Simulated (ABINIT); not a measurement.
## GaN (P6_3mc): G0W0 with and without spin-orbit coupling

Aim: spinor G0W0 for GaN (P6_3mc) beside the scalar-relativistic result.

Calculated with ABINIT 10.8.3; PBE and many-body steps on it, plane waves.

The database entry behind the starting cell has ideal inner coordinates that were not refined, so it need not match the best structure at ambient conditions.

### 1. The starting structure

It takes space group P6_3mc (No. 186, hexagonal). The conventional cell has a = 3.190 Å, b = 3.190 Å, c = 5.189 Å, α = 90.00°, β = 90.00°, γ = 120.00°. Ga has 4 N at 1.95 Å nearest. N has 4 Ga at 1.95 Å nearest. Farther neighbours and most contacts between anions are not listed.

The cell and positions come from the Crystallography Open Database and are kept as given unless a step says otherwise.

### 2. Empty states on the mesh, 3×3×2 mesh, 73 bands

This step: ABINIT 10.8.3; DFT, PBE, plane waves, norm-conserving pseudopotentials.

The sums over transitions need many empty states on a uniform mesh; this step solves for them.

run.abi reads:

```
acell 3*1.0 Angstrom
rprim 
  3.190000000016 -0.000000000004 0.000000000000
  -1.595000000005 2.762621038088 0.000000000000
  0.000000000000 0.000000000000 5.189000000000
ntypat 2
znucl 31 7
natom 4
typat 1 1 2 2
xred 
  0.666666666667 0.333333333333 0.000000000000
  0.333333333333 0.666666666667 0.500000000000
  0.666666666667 0.333333333333 0.375000000000
  0.333333333333 0.666666666667 0.875000000000
pp_dirpath "pseudos"
pseudos "Ga.upf, N.upf"
ecut 45
ngkpt 3 3 2
nshiftk 1
shiftk 0 0 0
kptopt 1
chksymbreak 0
iscf -2
irdden 1
istwfk *1
nband 73
nbdbuf 6
tolwfr 1e-09
nstep 60
prtvol 0
indata_prefix "in"
outdata_prefix "out"
tmpdata_prefix "tmp"
```

Started as:

```bash
> OMP_NUM_THREADS=1 mpirun -n 6 abinit run.abi > log
```

Numbers of over 12 decimals in the logs are rounded to 6 here.

What it wrote:

```text
.Version 10.8.3 of ABINIT. v10.8.2 released Aug 2026.

 Symmetries : space group P6_3 m c (#186); Bravais hP (primitive hexag.)
[... echo of the input left out ...]
== DATASET  1 ==================================================================
-   mpi_nproc: 6, omp_nthreads: 1 (-1 if OMP is not activated)

--- !DatasetInfo
iteration_state: {dtset: 1, }
dimensions: {natom: 4, nkpt: 6, mband: 73, nsppol: 1, nspinor: 1, nspden: 1, mpw: 4506, }
cutoff_energies: {ecut:  45.0, pawecutdg:  -1.0, }
[...]
1.66326    1.66696    1.77222    1.78076    1.92296    1.98227    1.98227    2.02570
   2.08002    2.08266    2.08266    2.12921    2.12921    2.14362    2.25613    2.25620
   2.29022
 prteigrs : prtvol=0 or 1, do not print more k-points.

== END DATASET(S) ==============================================================
================================================================================

 -outvars: echo values of variables after computation  --------
            nband          73
             nkpt           6
          spgroup         186
 [... the other variables as echoed above ...]

 Calculation completed.
```

The job ended after 25 s (6 MPI ranks of AMD EPYC (Zen 3), shared host; peak memory 0.47 GiB).

Numbers from this step:

- gap: 1.919 eV
- k of the valence top: 0, 0, 0
- k of the conduction bottom: 0, 0, 0
- least direct gap: 1.919 eV
- k points computed: 6
- lowest point of the top converged band, above the valence top: 43.92 eV

On this mesh the gap is 1.919 eV.

The density comes from a self-consistent run that is not shown.

### 3. Screening, 3×3×2 mesh, 67 bands, screening to 119.7 eV

The RPA dielectric matrix is built and inverted for each q.

This step: RPA screening on PBE, plane waves, norm-conserving pseudopotentials.

run.abi: that of step 2 with these lines changed.

```diff
@@ -22,10 +22,11 @@
 chksymbreak 0
-iscf -2
-irdden 1
 istwfk *1
-nband 73
-nbdbuf 6
-tolwfr 1e-09
-nstep 60
-prtvol 0
+occopt 1
+irdwfk 1
+optdriver 3
+nband 67
+ecuteps 4.4
+inclvkb 0
+awtr 1
+symchi 1
 indata_prefix "in"
```

Started as:

```bash
> OMP_NUM_THREADS=1 mpirun -n 8 abinit run.abi > log
```

What it wrote:

```text
.Version 10.8.3 of ABINIT. v10.8.2 released Aug 2026.

 Symmetries : space group P6_3 m c (#186); Bravais hP (primitive hexag.)
[... echo of the input left out ...]
== DATASET  1 ==================================================================
-   mpi_nproc: 8, omp_nthreads: 1 (-1 if OMP is not activated)

--- !DatasetInfo
iteration_state: {dtset: 1, }
dimensions: {natom: 4, nkpt: 6, mband: 67, nsppol: 1, nspinor: 1, nspden: 1, mpw: 4506, }
cutoff_energies: {ecut:  45.0, pawecutdg:  -1.0, }
electrons: {nelect:   5.20000000E+01, charge:   0.00000000E+00, occopt:   1.00000000E+00, tsmear:   1.00000000E-02, }

 SCREENING: Calculation of the susceptibility and dielectric matrices

 Based on a program developped by R.W. Godby, V. Olevano, G. Onida, and L. Reining.
 Incorporated in ABINIT by V. Olevano, G.-M. Rignanese, and M. Torrent.
.Using double precision arithmetic ; gwpc =  8

[... cell and pseudopotentials left out ...]
--------------------------------------------------------------------------------

 ==== K-mesh for the wavefunctions ====
 Number of points in the irreducible wedge :     6
[... list of points left out ...]
 Together with 12 symmetry operations and time-reversal symmetry
 yields    18 points in the full Brillouin Zone.

 ==== Q-mesh for the screening function ====
 Number of points in the irreducible wedge :     6
[... list of points left out ...]
 Together with 12 symmetry operations and time-reversal symmetry
 yields    18 points in the full Brillouin Zone.

 setmesh: FFT mesh size selected  =    24x   24x   40
          total number of points  =        23040

 vcoul_init : cutoff-mode = AUXILIARY_FUNCTION
 q-points for optical limit:   1
     1)      0.000010    0.000020    0.000030

- screening: taking advantage of time-reversal symmetry
- Maximum band index for partially occupied states nbvw = 26
- Remaining bands to be divided among processors   nbcw = 41
- Number of bands treated by each node ~5

 Number of electrons calculated from density =   52.0000; Expected =   52.0000
 average of density, n =  0.168504
 r_s =    1.1231
 omega_plasma =   39.5969 [eV]

 calculating chi0 at frequencies [eV] :
  1    0.000000E+00    0.000000E+00
  2    0.000000E+00    3.959690E+01

--------------------------------------------------------------------------------
  q-point number  1        q = ( 0.000000, 0.000000, 0.000000) [r.l.u.]
--------------------------------------------------------------------------------
[... chi0 elements left out ...]
 For q-point:  0.000010 0.000020 0.000030
  dielectric constant =  16.1620
  dielectric constant without local fields =  17.2841

  Average fulfillment of the sum rule on Im[epsilon] for q-point    1 :     25.74  [%]
[... wings left out ...]
  q-point number  2        q = ( 0.333333, 0.000000, 0.000000) [r.l.u.]
--------------------------------------------------------------------------------
[... chi0 elements left out ...]
  Average fulfillment of the sum rule on Im[epsilon] for q-point    2 :     29.57  [%]

 [... 4 further q-points ...]
```

The job ended after 18 s (8 MPI ranks; peak memory 1.2 GiB; 1.9 min of CPU time).

Numbers from this step:

| Property | Result |
| --- | --- |
| ε∞ with local fields, on this mesh, along the program's q direction | 16.16 |
| the same without local fields | 17.28 |
| plasma frequency | 39.60 eV |
| plane waves in the screening matrix | 135 |

Local fields lower ε∞ by 6 %. On a Γ-centred mesh this coarse the value itself is usually too large, while a short band sum pulls it down.

### 4. Scalar-relativistic

The self-energy is evaluated for the states that the input lists, and the levels follow from it, in one-shot runs by the linearised quasiparticle equation.

This step: G0W0 on PBE, plane waves, norm-conserving pseudopotentials.

run.abi: that of step 3 with these lines changed.

```diff
@@ -25,8 +25,15 @@
 irdwfk 1
-optdriver 3
+optdriver 4
 nband 67
+gwcalctyp 0
+ecutsigx 45
+symsigma 1
+nkptgw 1
+kptgw 
+  0.0000000000 0.0000000000 0.0000000000
+bdgw 
+  25 28
 ecuteps 4.4
-inclvkb 0
-awtr 1
-symchi 1
+irdscr 1
+ppmodel 1
 indata_prefix "in"
```

What it wrote:

```text
.Version 10.8.3 of ABINIT. v10.8.2 released Aug 2026.

 Symmetries : space group P6_3 m c (#186); Bravais hP (primitive hexag.)
[... echo of the input left out ...]
== DATASET  1 ==================================================================
-   mpi_nproc: 8, omp_nthreads: 1 (-1 if OMP is not activated)

--- !DatasetInfo
iteration_state: {dtset: 1, }
dimensions: {natom: 4, nkpt: 6, mband: 67, nsppol: 1, nspinor: 1, nspden: 1, mpw: 4506, }
cutoff_energies: {ecut:  45.0, pawecutdg:  -1.0, }
electrons: {nelect:   5.20000000E+01, charge:   0.00000000E+00, occopt:   1.00000000E+00, tsmear:   1.00000000E-02, }

 SIGMA: Calculation of the GW corrections

 Based on a program developped by R.W. Godby, V. Olevano, G. Onida, and L. Reining.
 Incorporated in ABINIT by V. Olevano, G.-M. Rignanese, and M. Torrent.
.Using double precision arithmetic ; gwpc =  8

[... cell and pseudopotentials left out ...]
--------------------------------------------------------------------------------

 ==== K-mesh for the wavefunctions ====
 Number of points in the irreducible wedge :     6
[... list of points left out ...]
 Together with 12 symmetry operations and time-reversal symmetry
 yields    18 points in the full Brillouin Zone.

 ==== Q-mesh for screening function ====
 Number of points in the irreducible wedge :     6
[... list of points left out ...]
 Together with 12 symmetry operations and time-reversal symmetry
 yields    18 points in the full Brillouin Zone.

 vcoul_init : cutoff-mode = AUXILIARY_FUNCTION
 q-points for optical limit:   1
     1)      0.000010    0.000020    0.000030
 setmesh: FFT mesh size selected  =    32x   32x   60
          total number of points  =        61440

 Number of electrons calculated from density =   52.0000; Expected =   52.0000
 average of density, n =  0.168504
 r_s =    1.1231
 omega_plasma =   39.5969 [eV]

 === KS Band Gaps ===
  >>>> For spin  1
   Minimum direct gap =   1.9190 [eV], located at k-point      :   0.0000  0.0000  0.0000
   Fundamental gap    =   1.9190 [eV], Top of valence bands at :   0.0000  0.0000  0.0000
                                       Bottom of conduction at :   0.0000  0.0000  0.0000
 SIGMA fundamental parameters:
 PLASMON POLE MODEL  1
 number of plane-waves for SigmaX                 4427
 number of plane-waves for SigmaC and W            135
 number of plane-waves for wavefunctions          4427
 number of bands                                    67
 number of independent spin polarizations            1
 number of spinorial components                      1
 number of k-points in IBZ                           6
 number of q-points in IBZ                           6
 number of symmetry operations                      12
 number of k-points in BZ                           18
 number of q-points in BZ                           18
 number of frequencies for dSigma/dE                 9
 frequency step for dSigma/dE [eV]                0.25
 number of omega for Sigma on real axis              0
 max omega for Sigma on real axis  [eV]           0.00
 zcut for avoiding poles [eV]                     0.10

 EPSILON^-1 parameters (SCR file):
 dimension of the eps^-1 matrix on file            135
 dimension of the eps^-1 matrix used               135
 number of plane-waves for wavefunctions          4427
 number of bands                                    67
 number of q-points in IBZ                           6
 number of frequencies                               2
 number of real frequencies                          1
 number of imag frequencies                          1

 matrix elements of self-energy operator (all in [eV])

 Perturbative Calculation

--- !SelfEnergy_ee
iteration_state: {dtset: 1, }
kpoint     : [   0.000,    0.000,    0.000, ]
spin       : 1
KS_gap     :    1.919
QP_gap     :    2.496
Delta_QP_KS:    0.577
data: !SigmaeeData |
     Band     E0 <VxcDFT>   SigX SigC(E0)      Z dSigC/dE  Sig(E)    E-E0       E
       25   6.903 -19.100 -22.606   3.888   0.799  -0.252 -18.795   0.305   7.207
       26   6.903 -19.100 -22.606   3.888   0.799  -0.252 -18.795   0.305   7.207
       27   8.822 -14.182  -9.590  -3.523   0.824  -0.213 -13.300   0.881   9.703
       28  11.172 -13.937  -8.620  -4.042   0.833  -0.200 -12.875   1.063  12.235

== END DATASET(S) ==============================================================
================================================================================

 -outvars: echo values of variables after computation  --------
           etotal      0.0000000000E+00
            nband          67
             nkpt           6
          spgroup         186
 [... the other variables as echoed above ...]

 Calculation completed.
```

Elapsed: 11 s, on 8 MPI ranks; peak memory 0.91 GiB.

Numbers from this step:

```
G0W0 gap on the points computed              : 2.496 eV
starting gap on the mesh                     : 1.919 eV
k of the valence top                         : 0, 0, 0
k of the conduction bottom                   : 0, 0, 0
Z at the valence top                         : 0.799
Z at the conduction bottom                   : 0.824
least direct G0W0 gap on the computed points : 2.496 eV
```

The gap on the mesh goes from 1.92 eV to 2.50 eV, a correction of +0.58 eV.

### 5. Empty states on the mesh, 3×3×2 mesh, 146 bands

This step: DFT, PBE with spin-orbit coupling, plane waves, norm-conserving pseudopotentials.

run.abi: that of step 4 with these lines changed.

```diff
@@ -17,2 +17,3 @@
 ecut 45
+nspinor 2
 ngkpt 3 3 2
@@ -22,18 +23,10 @@
 chksymbreak 0
+iscf -2
+irdden 1
 istwfk *1
-occopt 1
-irdwfk 1
-optdriver 4
-nband 67
-gwcalctyp 0
-ecutsigx 45
-symsigma 1
-nkptgw 1
-kptgw 
-  0.0000000000 0.0000000000 0.0000000000
-bdgw 
-  25 28
-ecuteps 4.4
-irdscr 1
-ppmodel 1
+nband 146
+nbdbuf 12
+tolwfr 1e-09
+nstep 60
+prtvol 0
 indata_prefix "in"
```

Started as:

```bash
> OMP_NUM_THREADS=1 mpirun -n 6 abinit run.abi > log
```

What it wrote:

```text
.Version 10.8.3 of ABINIT. v10.8.2 released Aug 2026.

 Symmetries : space group P6_3 m c (#186); Bravais hP (primitive hexag.)
[... echo of the input left out ...]
== DATASET  1 ==================================================================
-   mpi_nproc: 6, omp_nthreads: 1 (-1 if OMP is not activated)

--- !DatasetInfo
iteration_state: {dtset: 1, }
dimensions: {natom: 4, nkpt: 6, mband: 146, nsppol: 1, nspinor: 2, nspden: 1, mpw: 4506, }
cutoff_energies: {ecut:  45.0, pawecutdg:  -1.0, }
[...]
2.08002    2.08002    2.08235    2.08235    2.08311    2.08311    2.12903    2.12903
   2.12935    2.12935    2.14362    2.14362    2.25559    2.25636    2.25685    2.25739
   2.28761    2.28992
 prteigrs : prtvol=0 or 1, do not print more k-points.

== END DATASET(S) ==============================================================
================================================================================

 -outvars: echo values of variables after computation  --------
            nband         146
             nkpt           6
          spgroup         186
 [... the other variables as echoed above ...]

 Calculation completed.
```

The job ended after 1.8 min (6 MPI ranks; peak memory 0.69 GiB; 11 min of CPU time).

Numbers from this step:

- gap: 1.916 eV
- k of the valence top: 0, 0, 0
- k of the conduction bottom: 0, 0, 0
- least direct gap: 1.916 eV
- k points computed: 6
- lowest point of the top converged band, above the valence top: 43.91 eV

On this mesh the gap is 1.916 eV.

The density comes from a self-consistent run that is not shown, made with spin-orbit coupling and fully relativistic files.

### 6. Screening, 3×3×2 mesh, 134 bands, screening to 119.7 eV

This step: RPA screening on PBE with spin-orbit coupling, plane waves, norm-conserving pseudopotentials.

run.abi: that of step 5 with these lines changed.

```diff
@@ -23,10 +23,11 @@
 chksymbreak 0
-iscf -2
-irdden 1
 istwfk *1
-nband 146
-nbdbuf 12
-tolwfr 1e-09
-nstep 60
-prtvol 0
+occopt 1
+irdwfk 1
+optdriver 3
+nband 134
+ecuteps 4.4
+inclvkb 0
+awtr 1
+symchi 1
 indata_prefix "in"
```

Started as:

```bash
> OMP_NUM_THREADS=1 mpirun -n 8 abinit run.abi > log
```

What it wrote:

```text
.Version 10.8.3 of ABINIT. v10.8.2 released Aug 2026.

 Symmetries : space group P6_3 m c (#186); Bravais hP (primitive hexag.)
[... echo of the input left out ...]
== DATASET  1 ==================================================================
-   mpi_nproc: 8, omp_nthreads: 1 (-1 if OMP is not activated)

--- !DatasetInfo
iteration_state: {dtset: 1, }
dimensions: {natom: 4, nkpt: 6, mband: 134, nsppol: 1, nspinor: 2, nspden: 1, mpw: 4506, }
cutoff_energies: {ecut:  45.0, pawecutdg:  -1.0, }
electrons: {nelect:   5.20000000E+01, charge:   0.00000000E+00, occopt:   1.00000000E+00, tsmear:   1.00000000E-02, }

 SCREENING: Calculation of the susceptibility and dielectric matrices

 Based on a program developped by R.W. Godby, V. Olevano, G. Onida, and L. Reining.
 Incorporated in ABINIT by V. Olevano, G.-M. Rignanese, and M. Torrent.
.Using double precision arithmetic ; gwpc =  8

[... cell and pseudopotentials left out ...]
--------------------------------------------------------------------------------

 ==== K-mesh for the wavefunctions ====
 Number of points in the irreducible wedge :     6
[... list of points left out ...]
 Together with 12 symmetry operations and time-reversal symmetry
 yields    18 points in the full Brillouin Zone.

 ==== Q-mesh for the screening function ====
 Number of points in the irreducible wedge :     6
[... list of points left out ...]
 Together with 12 symmetry operations and time-reversal symmetry
 yields    18 points in the full Brillouin Zone.

 setmesh: FFT mesh size selected  =    24x   24x   40
          total number of points  =        23040

 vcoul_init : cutoff-mode = AUXILIARY_FUNCTION
 q-points for optical limit:   1
     1)      0.000010    0.000020    0.000030

- screening: taking advantage of time-reversal symmetry
- Maximum band index for partially occupied states nbvw = 52
- Remaining bands to be divided among processors   nbcw = 82
- Number of bands treated by each node ~10

 Number of electrons calculated from density =   52.0000; Expected =   52.0000
 average of density, n =  0.168504
 r_s =    1.1231
 omega_plasma =   39.5969 [eV]

 calculating chi0 at frequencies [eV] :
  1    0.000000E+00    0.000000E+00
  2    0.000000E+00    3.959690E+01

--------------------------------------------------------------------------------
  q-point number  1        q = ( 0.000000, 0.000000, 0.000000) [r.l.u.]
--------------------------------------------------------------------------------
[... chi0 elements left out ...]
 For q-point:  0.000010 0.000020 0.000030
  dielectric constant =  16.1582
  dielectric constant without local fields =  17.2799

  Average fulfillment of the sum rule on Im[epsilon] for q-point    1 :     25.75  [%]
[... wings left out ...]
  q-point number  2        q = ( 0.333333, 0.000000, 0.000000) [r.l.u.]
--------------------------------------------------------------------------------
[... chi0 elements left out ...]
  Average fulfillment of the sum rule on Im[epsilon] for q-point    2 :     29.58  [%]

 [... 4 further q-points ...]
```

Elapsed: 76 s, on 8 MPI ranks; peak memory 3.1 GiB.

Numbers from this step:

```
ε∞ with local fields, on this mesh, along the program's q direction : 16.16
the same without local fields                                       : 17.28
plasma frequency                                                    : 39.60 eV
plane waves in the screening matrix                                 : 135
```

(Continued in part 2 of 2.)

[Paths, hosts, dates, memory and timing lines, banners, echoed tables and standing remarks are left out of the program output.]

[Logs are printed without paths, hosts, clocks, repeated set-up lines and the standing remarks that a program may print on its own settings, such as how far it seeks lower states.]

[Runs of the session that timed out or met a known fault of the program may be left out.]

[Hosts, paths, dates, database ids (printed as entryN), source tags and the programs' standing remarks are cut or masked in the printed files.]

[G0W0 gaps are taken among the corrected bands and points alone; a level outside them can change the order at an edge.]

[Where the unnamed code stands beside ABINIT at settings called matched, ABINIT's density can come from a denser mesh and the files from another edition; pairs whose starting gaps differed by over 0.03 eV were left out, so agreement reads better than it is.]
